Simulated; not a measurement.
# Si_Al in AlN (P6_3mc), charge +1, part 2 of 2

One charge state (+1) of a substitutional impurity in AlN (P6_3mc), run in a cell of 72 host atoms with 1 Al taken out and 1 Si put in.

Plane-wave PAW DFT, r2SCAN and HSE06; relaxation and single points of a defect supercell at fixed charge in a uniform background.

So far: Starting point; Geometry, r2SCAN.

**3. Relaxation, HSE06**

Level of this step: plane-wave PAW DFT, HSE06; relaxation of all atoms of a supercell at fixed charge in a uniform background; PAW set soft_1.

A change of functional changes the forces, most of all where a carrier localises, so the structure is relaxed again under HSE06.

Input file qp1.hrelax/input.yaml:

```yaml
crystal:
  checkpoint: "../qp1.relax.run"
  host: checkpoint
total_charge: 1
basis:
  ecutwfc: 420
  xc_grid: 2
hamiltonian:
  xc: hse06
  pseudopotentials: { kind: paw, paw: { folder: soft_1 } }
kpoints:
  mp_grid: { grid: [1, 1, 1], shift: [0.25, 0.25, 0.25] }
scf:
  occupations: { method: fixed }
  max_iter: 100
output:
  forces: true
  charged_corrections:
    epsilon: [4.49, 4.49, 4.72]
    static_epsilon: [8.15, 8.15, 9.65]
    defect_position: [0.444444, 0.555556, 0.499602]
relax:
  f_tol: 0.03
  max_steps: 40
  escape_saddle: false
checkpoint:
  write: "../qp1.hrelax.run"
  compress: false
  write_wavefunctions: true
  write_every: 100000
```

Started as:

```bash
dft run input.yaml --threads 8 --pin off --max-ram 18841MiB --backend cpu --events-out ev --progress --plain --runs-dir out
```

Numbers of over 12 decimals in the logs are rounded to 6 here.

What it wrote:

```text
[...]
Warning: kpoints.mp_grid.shift: disabling space-group detection — at a shift other than 0 and half a step a hybrid functional's run that is held to the crystal's symmetry can end above its lowest state, and by default nothing tells of it, so the full k-mesh [...]
crystal.checkpoint: the structure is that of <dir>, a `relax` run, at its step 5: its result, under r2scan at a charge of 1 e; 72 atoms read, 0 with a starting moment; this deck's functional is hse06; no density is read with it (checkpoint.read); [...]
exact exchange: scf.exx.singularity resolves to wigner_seitz, which cuts the screened interaction at the faces of the exchange supercell's Wigner-Seitz cell, so that each pair interacts once, at the shortest of its separations (the periodic images that this [...]
[...]
davidson cushion auto → on  (no smearing: the cushion is to keep the highest requested band from converging to the state above it; pin scf.eigensolver.cushion to override)
Crystal: 72 atoms, lattice volume = 748.907 Å³
Basis set: ecut = 420 eV, 14685 PW (Γ), exchange–correlation on 128×128×144 points (8 copies of the dense FFT grid, shifted against one another)
Bands: 216, of which v1, the nominal top of the filled ones, is band 144 counted from 1 (143 counted from 0)
Symmetry: 1 space group operations
k-points: 1
[...]
SCF iter   1: F=—  HF=-33436.113483 eV  |F-HF|=—  |Δ(HF+E_count)|=         —  Δρ=1.44e-1  dr2=1.87e2  ethr=1.00e-1  ⟨swp⟩=5.0  Hψ=835  notcnv=0
[...]
SCF iter  12: F=-33381.136969 eV  HF=-33381.136969 eV  |F-HF|=1.06e-8  |Δ(HF+E_count)|=   1.14e-8  Δρ=1.56e-6  dr2=2.14e-8  ethr=6.94e-11  ⟨swp⟩=4.0  Hψ=604  notcnv=0
SCF 1 converged in 12 iterations: F = -33381.136969 eV  dr2 = 2.14e-8
[...]
Exchange kernel: α = 0.2500, screened, ω = 0.2079 Å⁻¹, Wigner–Seitz truncation, v(0) = 858.6100 eV·Å³, q-mesh 1×1×1, nearest image of the exchange supercell L = 9.32 Å, pair-density grid 45×45×48, without the augmentation charges, whose exchange is taken in [...]
Frozen-core exchange: fock
[...]
SCF iter   7: F=-33398.106240 eV  HF=-33398.106244 eV  |F-HF|=4.56e-6  |Δ(HF+E_count)|=   3.06e-5  Δρ=1.86e-5  dr2=5.99e-6  ethr=2.59e-8  ⟨swp⟩=4.0  Hψ=646  notcnv=0
SCF 2 stopped early in 7 iterations: F = -33398.106240 eV  dr2 = 5.99e-6
  Residual-converged pass: ⟨swp⟩=3.0  Hψ=548  notcnv=0  max |occ|·‖R‖ = 3.3e-6 eV (tolerance 6.7e-6 eV)  dr2=6.03e-6  dr2_onsite=6.17e-7  max |Δocc| = 0.0e0
hybrid outer 1: dexx = +1.015e-1 eV, tail = 4.62e-5 eV
SCF iter   1: F=—  HF=-33398.105680 eV  |F-HF|=—  |Δ(HF+E_count)|=         —  Δρ=1.38e-5  dr2=9.29e-7  ethr=8.02e-8  ⟨swp⟩=7.0  Hψ=536  notcnv=0
[...]
SCF iter   3: F=-33398.105681 eV  HF=-33398.105681 eV  |F-HF|=1.66e-8  |Δ(HF+E_count)|=   4.13e-8  Δρ=3.08e-6  dr2=2.17e-8  ethr=5.32e-11  ⟨swp⟩=4.0  Hψ=561  notcnv=0
SCF 3 converged in 3 iterations: F = -33398.105681 eV  dr2 = 2.17e-8
[...]
hybrid outer 2: dexx = +3.597e-7 eV, tail = 4.98e-8 eV, Δε = 7.56e-4 eV (about 2.91e-5 eV left of the loop's levels), ΔF = 2.25e-3 eV/Å (tail 2.49e-4)
relax step   1: F+E_penalty+E_count = -33398.10568118 eV  Δ(F+E_penalty+E_count) = +0.000e0 eV  max|allowed force component| = 3.287e-2 eV/Å  Δτ_max = 0.0000 Å  (22 SCF iters, accepted)
[...]
SCF iter   7: F=-33398.105790 eV  HF=-33398.105790 eV  |F-HF|=3.30e-9  |Δ(HF+E_count)|=   5.77e-8  Δρ=1.15e-6  dr2=1.03e-8  ethr=4.08e-11  ⟨swp⟩=4.0  Hψ=587  notcnv=0
SCF 4 converged in 7 iterations: F = -33398.105790 eV  dr2 = 1.03e-8
[...]
hybrid outer 1: dexx = +1.159e-4 eV, tail = 5.41e-8 eV
SCF iter   1: F=—  HF=-33398.105788 eV  |F-HF|=—  |Δ(HF+E_count)|=         —  Δρ=1.29e-6  dr2=6.94e-9  ethr=3.47e-10  ⟨swp⟩=7.0  Hψ=506  notcnv=0
SCF iter   2: F=-33398.105788 eV  HF=-33398.105788 eV  |F-HF|=1.24e-10  |Δ(HF+E_count)|=  7.93e-10  Δρ=5.31e-7  dr2=7.09e-10  ethr=2.38e-12  ⟨swp⟩=5.0  Hψ=679  notcnv=0
SCF 5 converged in 2 iterations: F = -33398.105788 eV  dr2 = 7.09e-10
[...]
relax step   2: F+E_penalty+E_count = -33398.10578822 eV  Δ(F+E_penalty+E_count) = -1.070e-4 eV  max|allowed force component| = 1.911e-2 eV/Å  Δτ_max = 0.0010 Å  (9 SCF iters, accepted)
hybrid SCF converged: 2 outer / 9 inner (+0 warm-up), last move |dexx| = 7.16e-10 eV, tail = 1.71e-9 eV
Stability not checked: this state was not tested for a lower state beside it, because the functional holds exact exchange (a hybrid, or Hartree-Fock), whose exchange loop this test does not read (fock_operator; see scf.lower_state_search)
Free energy (F): -33398.105788 eV
[...]
Internal energy: -33398.105788 eV  (E = F + TS)
E sigma→0 (E₀):  -33398.105788 eV
Fermi energy:    6.037667 eV
[...]
--- Forces (eV/Å), atoms counted from 1 ---
  atom   1  Al     0.00009442     0.00116221    -0.00506171
  atom   2  Al    -0.00017726     0.00080622    -0.00204741
  [... 6 atoms left out ...]
  atom   9  Al     0.00006202    -0.00012908    -0.00335066
  [... 1 atom left out ...]
  atom  11  N      0.01613014     0.00757631     0.00708901
  [... 1 atom left out ...]
  atom  13  Al    -0.00090293    -0.00241429    -0.00527756
  [... 20 atoms left out ...]
  atom  34  Si     0.00040638     0.00067015    -0.00330623
  atom  35  N     -0.01583740     0.00926968     0.00721543
  [... 1 atom left out ...]
  atom  37  Al     0.00318487    -0.00231694    -0.00455211
  [... 2 atoms left out ...]
  atom  40  N     -0.00128032     0.00151863    -0.01331131
  atom  41  Al     0.00014246     0.00129634    -0.00396726
  [... 1 atom left out ...]
  atom  43  N     -0.00168009    -0.01910510     0.00772637
  [... 1 atom left out ...]
  atom  45  Al    -0.00019741     0.00060938    -0.00430160
  [... 27 atoms left out ...]
  max |Σ_I F_I| component: 2.48e-4 eV/Å
[...]
--- Band table (eV) ---
[...]
guard bands above this table: 20 of the run's 216 bands. The solve was not asked for them (output.publish_guard_bands: true or output.eigenvalues: true publishes all)
--- Relaxed structure (2 steps of the walk, 2 accepted, 0 SCFs on fresh bases) ---
  F+E_penalty+E_count = -33398.10578822 eV   max|allowed force component| = 1.911e-2 eV/Å
  atoms:
    - { symbol: Al, position: [0.222445, 0.110988, 0.249268] }
    - { symbol: Al, position: [0.111867, 0.220693, 0.500505] }
    [... 6 atoms left out ...]
    - { symbol: Al, position: [0.224231, 0.445398, 0.247999] }
    [... 1 atom left out ...]
    - { symbol: N, position: [0.235597, 0.451463, 0.443562] }
    [... 1 atom left out ...]
    - { symbol: Al, position: [0.220465, 0.443493, 0.748837] }
    [... 20 atoms left out ...]
    - { symbol: Si, position: [0.444798, 0.555732, 0.500638] }
    - { symbol: N, position: [0.549242, 0.451278, 0.443577] }
    [... 1 atom left out ...]
    - { symbol: Al, position: [0.556986, 0.443556, 0.748827] }
    [... 2 atoms left out ...]
    - { symbol: N, position: [0.444989, 0.555540, 0.679417] }
    - { symbol: Al, position: [0.555132, 0.776296, 0.248000] }
    [... 1 atom left out ...]
    - { symbol: N, position: [0.549089, 0.764940, 0.443565] }
    [... 1 atom left out ...]
    - { symbol: Al, position: [0.557047, 0.780073, 0.748836] }
    [... 27 atoms left out ...]
```

Elapsed: 1.7 min, on 8 threads of Arm Neoverse V2, shared host; peak memory 1.9 GiB.

Hardly anything moved in the relaxation; the energy changed by under 0.2 meV an atom.

The largest force component ends at 0.0191 eV/Å, within the tolerance of 0.03 eV/Å. The energy fell by 0.00 eV.

Neighbours of Si34 at the end:

| atom | distance (Å) |
| --- | --- |
| N35 | 1.779 |
| N40 | 1.780 |
| N11 | 1.782 |
| N43 | 1.782 |
| Al13 | 3.063 |
| Al45 | 3.064 |
| Al37 | 3.064 |
| Al41 | 3.082 |
| Al9 | 3.082 |
| Al33 | 3.082 |
| N36 | 3.102 |
| Al10 | 3.112 |
| Al42 | 3.112 |
| Al26 | 3.112 |
| Al58 | 3.112 |
| Al66 | 3.112 |

**4. Levels and charges at this geometry**

This run also reports how far each state near the gap is spread.

Input file qp1.hyb/input.yaml:

```yaml
crystal:
  checkpoint: "../qp1.hrelax.run"
  host: checkpoint
total_charge: 1
basis:
  ecutwfc: 420
  xc_grid: 2
hamiltonian:
  xc: hse06
  pseudopotentials: { kind: paw, paw: { folder: soft_1 } }
kpoints:
  mp_grid: { grid: [1, 1, 1], shift: [0.25, 0.25, 0.25] }
scf:
  occupations: { method: fixed }
  max_iter: 100
output:
  forces: true
  charged_corrections:
    epsilon: [4.49, 4.49, 4.72]
    static_epsilon: [8.15, 8.15, 9.65]
    defect_position: [0.444444, 0.555556, 0.499602]
  eigenvalues: true
  eigenstates: { localisation: true }
  populations: true
checkpoint:
  read: "../qp1.hrelax.run"
  write: "../qp1.hyb.run"
  compress: false
  write_wavefunctions: false
  write_every: 100000
```

What it wrote:

```text
[...]
Crystal: 72 atoms, lattice volume = 748.907 Å³
Basis set: ecut = 420 eV, 14685 PW (Γ), exchange–correlation on 128×128×144 points (8 copies of the dense FFT grid, shifted against one another)
Bands: 216, of which v1, the nominal top of the filled ones, is band 144 counted from 1 (143 counted from 0)
Symmetry: 1 space group operations
k-points: 1
[...]
Stability of the state it starts from, as read at its close in the unpolarized treatment: not read, because the functional holds exact exchange (a hybrid, or Hartree-Fock), whose exchange loop this test does not read (fock_operator)
[...]
Frozen-core exchange: fock
[...]
SCF iter   2: F=-33398.105788 eV  HF=-33398.105788 eV  |F-HF|=3.64e-11  |Δ(HF+E_count)|=  1.16e-10  Δρ=2.62e-7  dr2=1.56e-10  ethr=1.90e-12 (applied; sched 1.00e-12)  ⟨swp⟩=2.0  Hψ=476  notcnv=0
SCF 1 converged in 2 iterations: F = -33398.105788 eV  dr2 = 1.56e-10
[...]
atom  41  Al     0.00014185     0.00129801    -0.00396687
  [... 1 atom left out ...]
  atom  43  N     -0.00168271    -0.01905053     0.00770363
  [... 1 atom left out ...]
  atom  45  Al    -0.00019811     0.00060597    -0.00429900
  [... 27 atoms left out ...]
  max |Σ_I F_I| component: 1.17e-5 eV/Å
[...]
F Makov-Payne    = n/a  (the rows are of the electrons' constant alone; dft place-levels tells what screens the charge)
[...]
--- Band table (eV) ---
[...]
--- Löwdin populations: 72 sites ---
  site symbol       q [e]
     0     Al      1.8786
     1     Al      1.8790
  [... 6 atoms left out ...]
     8     Al      1.8800
  [... 1 atom left out ...]
    10      N      5.9675
  [... 1 atom left out ...]
    12     Al      1.8789
  [... 20 atoms left out ...]
    33     Si      2.6274
    34      N      5.9675
  [... 1 atom left out ...]
    36     Al      1.8790
  [... 2 atoms left out ...]
    39      N      5.9759
    40     Al      1.8801
  [... 1 atom left out ...]
    42      N      5.9674
  [... 1 atom left out ...]
    44     Al      1.8788
  [... 27 atoms left out ...]
  spilling = 0.008378 (of n_electrons = 288.000000)
[key lines of the parts left out:]
Free energy (F): -33398.105788 eV
Fermi energy:    6.037667 eV
```

Run time: 39 s. Hardware: 8 threads; peak memory 2 GiB; 4.8 min of CPU time.

In the SCF lines HF is the Harris–Foulkes energy and dr2 the Hartree energy of the density residual, in eV; the loop may stop once dr2 is under the threshold and the program's other checks hold. Hψ counts applications of the Hamiltonian.

States next to the filling edge at the first k-point, on the run's own zero (eigenstates.tsv). The participation number counts the atoms that a state is spread over, of 72; bands count from 0.

| spin | band | energy (eV) | occupation | participation | largest share on | share |
| --- | --- | --- | --- | --- | --- | --- |
| both | 138 | 5.665 | 2.00 | 39.6 | N55 | 0.05 |
| both | 139 | 5.686 | 2.00 | 38.5 | N39 | 0.06 |
| both | 140 | 5.832 | 2.00 | 40.4 | N36 | 0.05 |
| both | 141 | 5.874 | 2.00 | 39.9 | N23 | 0.05 |
| both | 142 | 5.927 | 2.00 | 36.5 | N52 | 0.04 |
| both | 143 | 6.038 | 2.00 | 41.9 | N51 | 0.04 |
| both | 144 | 12.818 | 0.00 | 62.5 | Si34 | 0.04 |
| both | 145 | 12.874 | 0.00 | 63.3 | Si34 | 0.04 |
| both | 146 | 13.080 | 0.00 | 62.6 | Si34 | 0.03 |
| both | 147 | 13.139 | 0.00 | 63.8 | Si34 | 0.03 |
| both | 148 | 13.186 | 0.00 | 65.8 | Al66 | 0.02 |

Under HSE06 at one point at (¼, ¼, ¼), the highest filled state is spread over 42 of 72 atoms, and the lowest empty one, 6.78 eV above it, is spread over 62 of 72 atoms.

Valence electrons by atom (Löwdin), nearest atoms first, with the excess over far atoms of the same element, which can also hold differences between inequivalent host sites (the log counts sites from 0):

| atom | distance from the centre (Å) | electrons | excess |
| --- | --- | --- | --- |
| Si34 | 0.01 | 2.627 | - |
| N11 | 1.78 | 5.967 | -0.072 |
| N35 | 1.78 | 5.968 | -0.072 |
| N43 | 1.78 | 5.967 | -0.072 |
| N40 | 1.79 | 5.976 | -0.063 |
| Al13 | 3.07 | 1.879 | -0.001 |
| Al9 | 3.07 | 1.880 | 0.001 |
| Al45 | 3.07 | 1.879 | -0.001 |

**5. Summary of results**

| Property | Result |
| --- | --- |
| charge | +1 |
| total moment | none, the run has no spin polarisation |
| energy gained in the first finished relaxation of this state as set up | 2.82 eV, from the randomly displaced start |
| largest displacement from the ideal sites (HSE06) | 0.11 Å, counted against the far atoms |
| neighbours of Si34 (HSE06) | N 1.78, N 1.78, N 1.78, N 1.78, Al 3.06, Al 3.06, Al 3.06, Al 3.08, Al 3.08, Al 3.08, N 3.10, Al 3.11, Al 3.11, Al 3.11 Å |
| move of Si34 off its site | 0.01 Å |
| highest filled state at the first k-point | spread over 42 of 72 atoms |
| lowest empty state at the first k-point | 6.78 eV above it, spread over 62 of 72 atoms |

**Reading.** At charge +1 the cell relaxes by 2.82 eV from its start (a figure that depends in part on that start) in its first finished relaxation; after the last one (HSE06) atoms stand up to 0.11 Å from the ideal sites; at the first k-point the highest filled state is spread over 42 of 72 atoms and the lowest empty one lies 6.78 eV above it. The energy fell by 2.819 eV from the randomly displaced start; against the sites as typed, N35 ends farthest off, by 0.11 Å, once the mean shift is taken out. What this leaves open: one k-point off the zone centre stands for the whole zone.

[Logs are printed without paths, hosts, clocks, repeated set-up lines and the standing remarks that a program may print on its own settings, such as how far it seeks lower states.]

[Hosts, paths, dates, database ids (printed as entryN), source tags and the programs' standing remarks are cut or masked in the printed files.]

[A defect's name tells the site on which it was built; relaxed atoms can leave that site.]

[For some hosts the program warned that the k-mesh of the response run may be too coarse for force constants and the static dielectric constant; such warnings are not shown here.]
